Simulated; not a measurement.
## Collinear magnetic orders of hypothetical MnAl4

Does hypothetical MnAl4 prefer parallel or opposed moments?

Method: LDA; plane-wave spin-polarised DFT, collinear, default PAW files, relaxation of atoms and cell.

## Step 1: The starting structure

It takes space group Im-3m (No. 229, cubic). The conventional cell has a = 5.521 Å, b = 5.521 Å, c = 5.521 Å, α = 90.00°, β = 90.00°, γ = 90.00°. Mn has 8 Al at 2.39 Å nearest. Nearest to Al lie 2 Mn at 2.39 Å. invented: MnGa4 (Im-3m) with Al for Ga. Farther neighbours are not listed.

## Step 2: A first, coarse relaxation

Lattice and positions are set free, within the symmetry that the program keeps.

File input.yaml:

```yaml
crystal:
  lattice:
    - [-2.760269, 2.760269, 2.760269]
    - [2.760269, -2.760269, 2.760269]
    - [2.760269, 2.760269, -2.760269]
  atoms:
    - { symbol: Mn, position: [0.0, 0.0, 0.0], spin: 3.5 }
    - { symbol: Al, position: [0.0, 0.0, 0.5] }
    - { symbol: Al, position: [0.0, 0.5, 0.0] }
    - { symbol: Al, position: [0.5, 0.0, 0.0] }
    - { symbol: Al, position: [0.5, 0.5, 0.5] }
magnetization:
  spin_polarized: true
kpoints:
  mp_grid: { grid: [6, 6, 6] }
hamiltonian:
  xc: lda
scf:
  occupations: { method: fermi_dirac, width: 0.15 }
  lower_state_search: "off"
relax:
  adjacent_minimum: "off"
  f_tol: 0.05
  max_steps: 40
  cell: { stress_tol: 0.5 }
```

The run is started by

```sh
$ dft run input.yaml --threads 2 --pin off --max-ram 5120MiB --backend cpu --events-out ev --progress --plain --runs-dir out
```

Numbers of over 12 decimals in the logs are rounded to 6 here.

What it wrote:

```text
Engine: dft, aarch64-unknown-linux-gnu
Pseudopotentials: kind: paw
Pseudopotential: Mn, paw, valence charge 15, recommended cutoff 420 eV (normal), Mn.paw
Pseudopotential: Al, paw, valence charge 3, recommended cutoff 420 eV (normal), Al.paw
Functional definition: SPW92
  exchange = slater_x
  correlation = pw_c
Crystal: 5 atoms, lattice volume = 84.123 Å³
Basis set: ecut = 420 eV, 1601 PW (Γ)
Bands: 21, of which v1, the nominal top of the filled ones, is band 14 counted from 1 (13 counted from 0)
Symmetry: 48 space group operations
Space group: Im-3m (ITA 229), of the structure as read, at distance tolerance 4.4e-5 Å
Magnetic group: BNS 229.140 (UNI 1642), of the structure as read, at distance tolerance 4.4e-5 Å
k-points: 16 of 216
Non-local potential: Mn, projectors of the file, l = 0: 3, l = 1: 2, l = 2: 3, l = 3: 1
Non-local potential: Al, projectors of the file, l = 0: 2, l = 1: 2, l = 2: 1
PAW form: soft (Blöchl's): semilocal exchange-correlation on the pseudo side does not see the compensation charge
PAW frozen core: Mn, regenerated for the run's functional, and the local potential with it (the file was generated under x = pbe(κ = 0.804, μ = 0.219515), c = pbe(β = 0.066725))
PAW frozen core: Al, regenerated for the run's functional, and the local potential with it (the file was generated under x = pbe(κ = 0.804, μ = 0.219515), c = pbe(β = 0.066725))
PAW one-centre angular grid: Mn, 590 points (default); XC on 64 Gauss nodes
PAW one-centre angular grid: Al, 110 points (default); XC on 64 Gauss nodes
Initial density: superposition of atomic densities (chi_scale 0.1, normalization cell)
Starting moments: Σ|m| = 3.5 μB on 1 of 5 sites
Initial wavefunctions: pseudopotential atomic-orbital guess
Functional: x = slater, c = lda
SCF iter   1: F=—  HF=-5896.616019 eV  |F-HF|=—  |Δ(HF+E_count)|=         —  Δρ=1.48e-1 (↑2.59e-2 ↓1.48e-1)  dr2=3.40e1  dr2_m=4.66e0  M=0.963 μB ∫|m|=1.637 μB  β_m=0.30  ethr=3.10e-3  ⟨swp⟩=6.0  Hψ=3367  notcnv=0
preconditioner: auto → Kerker (q_TF=auto, 2.258 Å⁻¹)  [metal: Δε(μ)=0.143 eV  Ē_g=7.212 eV  σ=0.150 eV  W_gap=0.23  n_scr=12 (ndim 8)  ℏωp=17.6 eV  f_vac=0.000  D(μ)=1.32/eV (n_scr^D=12)]
spin=Collinear: Kerker preconditioning applied to the charge; magnetization (m = ρ↑ − ρ↓) channel mixes plain (no charge-response kernel on spin).
SCF iter   2: F=—  HF=-5894.506817 eV  |F-HF|=—  |Δ(HF+E_count)|=    2.11e0  Δρ=1.37e-1 (↑1.37e-1 ↓3.33e-2)  dr2=9.75e0  dr2_m=4.54e0  M=0.850 μB ∫|m|=1.936 μB  β_m=0.30  ethr=3.10e-3  ⟨swp⟩=4.2  Hψ=1966  notcnv=0  defer=2
Mixer restart at iter 2: flushing history
spin-set hold released at iteration 2 (the charge has settled, or the pull on large starting moments outlasts its swing): the magnetisation degrees of freedom join the quasi-Newton model from the next iteration; the mixer history was flushed
SCF iter   3: F=—  HF=-5894.073846 eV  |F-HF|=—  |Δ(HF+E_count)|=   4.33e-1  Δρ=9.13e-2 (↑2.06e-2 ↓9.13e-2)  dr2=1.10e1  dr2_m=2.11e0  M=0.933 μB ∫|m|=1.720 μB  β_m=0.31  ethr=3.10e-3  ⟨swp⟩=3.5  Hψ=1822  notcnv=0  defer=2
SCF iter   4: F=—  HF=-5893.506308 eV  |F-HF|=—  |Δ(HF+E_count)|=   5.68e-1  Δρ=7.36e-2 (↑7.36e-2 ↓2.58e-2)  dr2=2.23e0  dr2_m=1.65e0  M=0.787 μB ∫|m|=1.639 μB  β_m=0.38  ethr=3.10e-3  ⟨swp⟩=3.4  Hψ=1706  notcnv=0  defer=2
SCF iter   5: F=—  HF=-5893.277767 eV  |F-HF|=—  |Δ(HF+E_count)|=   2.29e-1  Δρ=3.55e-2 (↑3.55e-2 ↓1.74e-2)  dr2=3.66e-1  dr2_m=4.99e-1  M=0.664 μB ∫|m|=1.280 μB  β_m=0.62  ethr=3.10e-3  ⟨swp⟩=2.6  Hψ=1398  notcnv=0  defer=2
SCF iter   6: F=—  HF=-5893.309204 eV  |F-HF|=—  |Δ(HF+E_count)|=   3.14e-2  Δρ=1.76e-2 (↑1.76e-2 ↓4.87e-3)  dr2=1.46e-1  dr2_m=9.61e-2  M=0.443 μB ∫|m|=0.786 μB  β_m=0.81  ethr=1.36e-3  ⟨swp⟩=2.5  Hψ=1257  notcnv=0  defer=2
[...]
relax step   1: F+E_penalty+E_count = -5893.34653840 eV  Δ(F+E_penalty+E_count) = +0.000e0 eV  max|allowed force component| = 1.508e-30 eV/Å  Δτ_max = 0.0000 Å  P = +0.037 GPa  Ω = 84.123 Å³  (15 SCF iters, dr2 threshold 1.00e-7 eV, accepted)
[...]
Starting moments: Σ|m| = 3.5 μB on 1 of 5 sites; this step starts from the density that it was given
[...]
eigensolver tolerance schedule: the retry pair's looser diagonalisation over-reported the residual by 5407475.20 of it (diagonalisation noise at an unbounded share of the residual, at the tolerance the schedule requests for it); recorded, not acted on — ethr = c·dr2/N_el stays at c = 1.0e-1
[...]
spin=Collinear: Kerker preconditioning applied to the charge; magnetization (m = ρ↑ − ρ↓) channel mixes plain (no charge-response kernel on spin).
[...]
the starting moments were not kept: the SCF closed with an absolute magnetisation of 2.0e-6 μB, where they sum to 3.5 μB in size (1 site). That is at most 0.1 of that sum. Measured as dr2_m measures the in/out step, that magnetisation stands 3.4e-12 eV from none, at or under the dr2_threshold of 5.0e-9 eV: it is no larger than a step whose dr2_m would equal this threshold.
SCF 2 converged in 3 iterations: F = -5893.346538 eV  dr2 = 1.68e-12
relax step   2: F+E_penalty+E_count = -5893.34653840 eV  Δ(F+E_penalty+E_count) = -1.091e-11 eV  max|allowed force component| = 4.471e-30 eV/Å  Δτ_max = 0.0000 Å  P = +0.037 GPa  Ω = 84.123 Å³  stress off target by 3.69e-2 GPa  SCF on the basis re-selected at this cell (its energy is not comparable with the rows above)  (3 SCF iters)
basis re-selected at this cell: Δ(F+E_penalty+E_count) = -1.091e-11 eV, ΔP = -0.000 GPa vs the last step (what re-selecting the basis moved, of the pressure what is left beyond the Pulay correction that the steps carried, after the strain that the cell walked since its last selection, with what the two solves' SCF thresholds leave and, on support functions, any second-order correction that the steps lacked; it is no  [...]
SCF converged after 3 iterations
Magnetization: -0.0000 μB (13.5000 up, 13.5000 down)
Absolute magnetization: 0.0000 μB (∫|ρ↑−ρ↓|, with the PAW one-centre terms)
Spin contamination: 0.0000 ħ² per cell (⟨S²⟩ above its minimum at these occupations)
Per-site moments (μB) at R_I (Å): [(-1.4598855408315361e-6, 0.986066), (-4.699274947793058e-10, 0.986066), (-4.699276093757984e-10, 0.986066), (-4.699275297459533e-10, 0.986066), (-4.69927547354804e-10, 0.986066)]
Free energy (F): -5893.346538 eV
Harris-Foulkes:  -5893.346538 eV  (|F-HF|=1.82e-12)
Internal energy: -5893.139000 eV  (E = F + TS)
E sigma→0 (E₀):  -5893.242769 eV
Entropy (-TS):   -0.207539 eV (-41.508 meV/atom)
Fermi energy:    8.170132 eV
--- Per-component energies (eV) ---
  E_band       = -288.887998
  E_kinetic    = 404.775990
  E_local      = -3150.554620  (includes V_loc(G=0)·N_el)
  E_nonlocal   = 288.512155
  E_hartree    = 1374.263439
  E_xc         = -272.564616
  E_vxc        = -265.313508  (∫ρ·V_xc dr)
  E_paw        = -3015.588266  (= ΣΔE_a)
  E_vpaw       = -314.834927  (= ΣTr[D̂ρ^β])
  E_aug_tail   = -0.000024  (compensation charges beyond the density's cutoff)
  E_ewald      = -1522.589877
  E_core_change = 0.606819  (= ΣΔE_core)
  E_smearing   = -0.207539  (= −TS)
  E_closure    = -0.000000  (closes the sum)
  Σ components = -5893.346538   (vs F -5893.346538, Δ=0.00e0)
--- Forces (eV/Å), atoms counted from 1 ---
  atom   1  Mn     0.00000000    -0.00000000     0.00000000
  atom   2  Al    -0.00000000     0.00000000    -0.00000000
  atom   3  Al     0.00000000     0.00000000     0.00000000
  atom   4  Al    -0.00000000    -0.00000000    -0.00000000
  atom   5  Al    -0.00000000     0.00000000     0.00000000
  max |Σ_I F_I| component: 5.25e-30 eV/Å
--- Stress (GPa, compression-positive) ---
        0.036869       0.000000      -0.000000
       -0.000000       0.036869       0.000000
       -0.000000      -0.000000       0.036869
  P = ⅓ Tr σ = 0.0369 GPa (0.369 kbar)
--- Relaxed structure (1 steps of the walk, 1 accepted, 1 SCFs on fresh bases) ---
  F+E_penalty+E_count = -5893.34653840 eV   max|allowed force component| = 4.471e-30 eV/Å   (the final SCF, on the basis selected at the relaxed cell)
  cell:  # Å, volume = 84.1229 Å³
    - [-2.760269, 2.760269, 2.760269]
    - [2.760269, -2.760269, 2.760269]
    - [2.760269, 2.760269, -2.760269]
  atoms:
    - { symbol: Mn, position: [0.0, 0.0, 0.0] }
    - { symbol: Al, position: [0.0, 0.0, 0.5] }
    - { symbol: Al, position: [0.0, 0.5, 0.0] }
    - { symbol: Al, position: [0.5, 0.0, 0.0] }
    - { symbol: Al, position: [0.5, 0.5, 0.5] }
```

Run time: 4.4 s. Hardware: 2 threads of Arm Neoverse V2, shared host; peak memory 0.34 GiB.

Little changed from the start: no atom moved by 0.005 Å and no cell edge by 0.1 %.

## Step 3: Relaxation

Against step 2, at the same geometry, the k-mesh and the force threshold change.

Edit input.yaml of step 2 so:

```diff
@@ -14,3 +14,3 @@
 kpoints:
-  mp_grid: { grid: [6, 6, 6] }
+  mp_grid: { grid: [10, 10, 10] }
 hamiltonian:
@@ -22,4 +22,4 @@
   adjacent_minimum: "off"
-  f_tol: 0.05
-  max_steps: 40
-  cell: { stress_tol: 0.5 }
+  f_tol: 0.01
+  max_steps: 60
+  cell: {}
```

What it wrote:

```text
[...]
Crystal: 5 atoms, lattice volume = 84.123 Å³
Basis set: ecut = 420 eV, 1601 PW (Γ)
Bands: 21, of which v1, the nominal top of the filled ones, is band 14 counted from 1 (13 counted from 0)
[... 1 set-up line as in the run before ...]
[...]
k-points: 47 of 1000
[...]
Starting moments: Σ|m| = 3.5 μB on 1 of 5 sites
[...]
SCF iter   1: F=—  HF=-5896.601162 eV  |F-HF|=—  |Δ(HF+E_count)|=         —  Δρ=1.47e-1 (↑2.59e-2 ↓1.47e-1)  dr2=3.39e1  dr2_m=4.67e0  M=0.967 μB ∫|m|=1.633 μB  β_m=0.30  ethr=3.10e-3  ⟨swp⟩=6.4  Hψ=10251  notcnv=0
[...]
SCF iter  15: F=-5893.346002 eV  HF=-5893.346002 eV  |F-HF|=4.55e-12  |Δ(HF+E_count)|=  2.36e-11  Δρ=6.34e-8 (↑2.42e-8 ↓6.34e-8)  dr2=5.60e-12  dr2_m=5.35e-13  M=-0.000 μB ∫|m|=0.000 μB  ethr=1.22e-12  ⟨swp⟩=1.0  Hψ=5018  notcnv=0
[...]
SCF 1 converged in 15 iterations: F = -5893.346002 eV  dr2 = 5.60e-12
[...]
relax step   1: F+E_penalty+E_count = -5893.34600224 eV  Δ(F+E_penalty+E_count) = +0.000e0 eV  max|allowed force component| = 1.615e-30 eV/Å  Δτ_max = 0.0000 Å  P = +0.058 GPa  Ω = 84.123 Å³  (15 SCF iters, dr2 threshold 1.00e-7 eV, accepted)
[...]
relax step   2: F+E_penalty+E_count = -5893.34599727 eV  Δ(F+E_penalty+E_count) = +4.969e-6 eV  max|allowed force component| = 1.572e-30 eV/Å  Δτ_max = 0.0000 Å  P = +0.013 GPa  Ω = 84.159 Å³  energy of the carried Pulay correction = -1.308e-5 eV  (10 SCF iters, dr2 threshold 8.47e-9 eV, accepted)
[...]
relax step   3: F+E_penalty+E_count = -5893.34602042 eV  Δ(F+E_penalty+E_count) = -2.315e-5 eV  max|allowed force component| = 1.751e-30 eV/Å  Δτ_max = 0.0000 Å  P = +0.014 GPa  Ω = 84.159 Å³  stress off target by 1.35e-2 GPa  SCF on the basis re-selected at this cell (its energy is not comparable with the rows above)  (4 SCF iters)
[...]
SCF converged after 4 iterations
Magnetization: -0.0000 μB (13.5000 up, 13.5000 down)
Absolute magnetization: 0.0000 μB (∫|ρ↑−ρ↓|, with the PAW one-centre terms)
[...]
Per-site moments (μB) at R_I (Å): [(-3.16444295353146e-6, 0.986208), (6.01004735005094e-8, 0.986208), (6.010047338572922e-8, 0.986208), (6.010047337806668e-8, 0.986208), (6.010047348468816e-8, 0.986208)]
Free energy (F): -5893.346020 eV
[...]
Internal energy: -5893.131139 eV  (E = F + TS)
E sigma→0 (E₀):  -5893.238580 eV
Entropy (-TS):   -0.214882 eV (-42.976 meV/atom)
Fermi energy:    8.158190 eV
[...]
--- Stress (GPa, compression-positive) ---
        0.013520       0.000000      -0.000000
        0.000000       0.013520      -0.000000
        0.000000       0.000000       0.013520
  P = ⅓ Tr σ = 0.0135 GPa (0.135 kbar)
--- Relaxed structure (2 steps of the walk, 2 accepted, 1 SCFs on fresh bases) ---
[...]
cell:  # Å, volume = 84.1594 Å³
    - [-2.760668, 2.760668, 2.760668]
    - [2.760668, -2.760668, 2.760668]
    - [2.760668, 2.760668, -2.760668]
  atoms:
    - { symbol: Mn, position: [0, 0, 0] }
    - { symbol: Al, position: [0.0, 0.0, 0.5] }
    - { symbol: Al, position: [0.0, 0.5, 0.0] }
    - { symbol: Al, position: [0.5, 0.0, 0.0] }
    - { symbol: Al, position: [0.5, 0.5, 0.5] }
```

Wall time 19 s (2 threads); peak memory 0.4 GiB; 36 s of CPU time.

Little changed from the start: no atom moved by 0.005 Å and no cell edge by 0.1 %.

## Step 4: Run 1 (ferro +)

The density is converged from the given moments; the state reached depends on that start.

All moments start parallel, the simplest order.

input.yaml, the sections that differ from step 3:

```yaml
crystal:
  lattice:
    - [-2.76066774, 2.76066774, 2.76066774]
    - [2.76066774, -2.76066774, 2.76066774]
    - [2.76066774, 2.76066774, -2.76066774]
  atoms:
    - { symbol: Mn, position: [0.0, 0.0, 0.0], spin: 3.5 }
    - { symbol: Al, position: [0.0, 0.0, 0.5] }
    - { symbol: Al, position: [0.0, 0.5, 0.0] }
    - { symbol: Al, position: [0.5, 0.0, 0.0] }
    - { symbol: Al, position: [0.5, 0.5, 0.5] }
checkpoint:
  write: ground.run
  compress: false
  write_wavefunctions: false
  write_every: 100000
# magnetization, kpoints, hamiltonian, scf: as in step 3
# relax: removed
```

What it wrote:

```text
[...]
Crystal: 5 atoms, lattice volume = 84.159 Å³
Basis set: ecut = 420 eV, 1601 PW (Γ)
Bands: 21, of which v1, the nominal top of the filled ones, is band 14 counted from 1 (13 counted from 0)
[... 1 set-up line as in the run before ...]
[...]
k-points: 47 of 1000
[...]
Starting moments: Σ|m| = 3.5 μB on 1 of 5 sites
[...]
SCF iter   1: F=—  HF=-5896.600358 eV  |F-HF|=—  |Δ(HF+E_count)|=         —  Δρ=1.47e-1 (↑2.59e-2 ↓1.47e-1)  dr2=3.39e1  dr2_m=4.67e0  M=0.967 μB ∫|m|=1.634 μB  β_m=0.30  ethr=3.10e-3  ⟨swp⟩=6.4  Hψ=10237  notcnv=0
[...]
SCF iter  15: F=-5893.346020 eV  HF=-5893.346020 eV  |F-HF|=3.64e-12  |Δ(HF+E_count)|=  4.55e-11  Δρ=4.15e-8 (↑4.15e-8 ↓4.08e-8)  dr2=2.75e-12  dr2_m=8.48e-13  M=-0.000 μB ∫|m|=0.000 μB  ethr=1.01e-12  ⟨swp⟩=1.3  Hψ=5286  notcnv=0
[...]
SCF 1 converged in 15 iterations: F = -5893.346020 eV  dr2 = 2.75e-12
[...]
SCF converged after 15 iterations
Magnetization: -0.0000 μB (13.5000 up, 13.5000 down)
Absolute magnetization: 0.0000 μB (∫|ρ↑−ρ↓|, with the PAW one-centre terms)
[...]
Per-site moments (μB) at R_I (Å): [(-2.908988724387697e-6, 0.986208), (3.536375957850354e-8, 0.986208), (3.536375943347007e-8, 0.986208), (3.5363759560967856e-8, 0.986208), (3.536375947561561e-8, 0.986208)]
Free energy (F): -5893.346020 eV
[...]
Internal energy: -5893.131139 eV  (E = F + TS)
E sigma→0 (E₀):  -5893.238580 eV
Entropy (-TS):   -0.214882 eV (-42.976 meV/atom)
Fermi energy:    8.158190 eV
[...]
```

Run time: 8 s. Hardware: 2 threads; peak memory 0.39 GiB.

In the SCF lines HF is the Harris–Foulkes energy and dr2 the Hartree energy of the density residual, in eV; the loop may stop once dr2 is under the threshold and the program's other checks hold. Hψ counts applications of the Hamiltonian.

The site moment vanishes on all atoms.

The run ends non-magnetic by the rule used here (no moment over 0.15 μB; the largest is 0.000).

## Step 5: Run 2 (antiferro q=(0,0,1/2) +−)

Wavevectors q are in fractions of the reciprocal vectors of the first cell as typed.

Now an order with opposed moments, at the same cutoff and smearing.

The cell is doubled to 10 atoms to hold this order.

input.yaml, the sections that differ from step 4:

```yaml
crystal:
  lattice:
    - [-2.76066774, 2.76066774, 2.76066774]
    - [2.76066774, -2.76066774, 2.76066774]
    - [5.52133548, 5.52133548, -5.52133548]
  atoms:
    - { symbol: Mn, position: [0.0, 0.0, 0.0], spin: 3.5 }
    - { symbol: Mn, position: [0.0, 0.0, 0.5], spin: -3.5 }
    - { symbol: Al, position: [0.0, 0.0, 0.25] }
    - { symbol: Al, position: [0.0, 0.0, 0.75] }
    - { symbol: Al, position: [0.0, 0.5, 0.0] }
    - { symbol: Al, position: [0.0, 0.5, 0.5] }
    - { symbol: Al, position: [0.5, 0.0, 0.0] }
    - { symbol: Al, position: [0.5, 0.0, 0.5] }
    - { symbol: Al, position: [0.5, 0.5, 0.25] }
    - { symbol: Al, position: [0.5, 0.5, 0.75] }
kpoints:
  mp_grid: { grid: [10, 10, 5] }
# magnetization, hamiltonian, scf, checkpoint: as in step 4
```

What it wrote:

```text
band count auto-derived: 42 (N_el = 54.0; filled up to band 27; 41 by the electrons, moments and atoms)
[...]
Crystal: 10 atoms, lattice volume = 168.319 Å³
Basis set: ecut = 420 eV, 3239 PW (Γ)
Bands: 42, of which v1, the nominal top of the filled ones, is band 27 counted from 1 (26 counted from 0)
Symmetry: 8 space group operations
[...]
k-points: 93 of 500
[...]
Starting moments: Σ|m| = 7 μB on 2 of 10 sites
Starting magnetic order: antiferromagnet; a translation exchanges its spin sublattices: spin-degenerate at every k-point
[...]
SCF iter   1: F=—  HF=-11793.008499 eV  |F-HF|=—  |Δ(HF+E_count)|=         —  Δρ=1.08e-1 (↑1.08e-1 ↓1.08e-1)  dr2=6.85e1  dr2_m=1.00e1  M=0.000 μB ∫|m|=3.139 μB  β_m=0.30  ethr=3.10e-3  ⟨swp⟩=11.0  Hψ=21902  notcnv=0  defer=31
[...]
SCF iter  16: F=-11786.692041 eV  HF=-11786.692041 eV  |F-HF|=3.49e-9  |Δ(HF+E_count)|=   2.00e-9  Δρ=7.20e-7 (↑7.20e-7 ↓7.20e-7)  dr2=3.76e-9  dr2_m=1.52e-11  M=0.000 μB ∫|m|=0.000 μB  ethr=3.59e-11  ⟨swp⟩=1.1  Hψ=9231  notcnv=0
[...]
SCF 1 converged in 16 iterations: F = -11786.692041 eV  dr2 = 3.76e-9
[...]
SCF converged after 16 iterations
Magnetization: 0.0000 μB (27.0000 up, 27.0000 down)
Absolute magnetization: 0.0000 μB (∫|ρ↑−ρ↓|, with the PAW one-centre terms)
[...]
Per-site moments (μB) at R_I (Å): [(-4.746004386208963e-6, 0.986208), (4.74600438620896e-6, 0.986208), (0, 0.986208), (0, 0.986208), (1.9627689677821732e-7, 0.986208), (-1.9627689677821676e-7, 0.986208), (1.962768967782159e-7, 0.986208), (-1.9627689677821628e-7, 0.986208), (0, 0.986208), (0, 0.986208)]
Free energy (F): -11786.692041 eV
[...]
Internal energy: -11786.262277 eV  (E = F + TS)
E sigma→0 (E₀):  -11786.477159 eV
Entropy (-TS):   -0.429764 eV (-42.976 meV/atom)
Fermi energy:    8.158184 eV
[...]
```

Elapsed: 30 s, on 2 threads; peak memory 0.94 GiB.

The site moment vanishes on all atoms.

The run ends non-magnetic by the rule used here (no moment over 0.15 μB; the largest is 0.000).

## Step 6: Summary of results

- lowest state found: non-magnetic
- starts that kept a moment: 0 of 2

None of the 2 starts keeps a moment, so these runs find no magnetism at this level; orders in larger cells may still exist. The runs' energies spread over under 0.001 meV an atom. Over both relaxations the volume changed by +0.0 %. The shortest Mn–Mn distance went from 4.78 to 4.78 Å.

What this leaves open: Only free energies at a smearing of 0.15 eV are compared; with states at the Fermi level the differences shift at zero width. Only 1 distinct collinear end states were compared; further patterns, canted and longer-period orders are not in the ranking. The program's own search for lower states was off in the run that this rests on. The compound is invented; its stability against other structures was not tested.

[Logs and program files are shortened in this print: banners, set-up blocks, solver, clock and traceback lines can be left out without a mark of their own.]

[Logs are printed without paths, hosts, clocks, repeated set-up lines and the standing remarks that a program may print on its own settings, such as how far it seeks lower states.]

[Hosts, paths, dates, database ids (printed as entryN), source tags and the programs' standing remarks are cut or masked in the printed files.]

[Where a cell is said to come from a database of computed structures, the database is the Materials Project.]
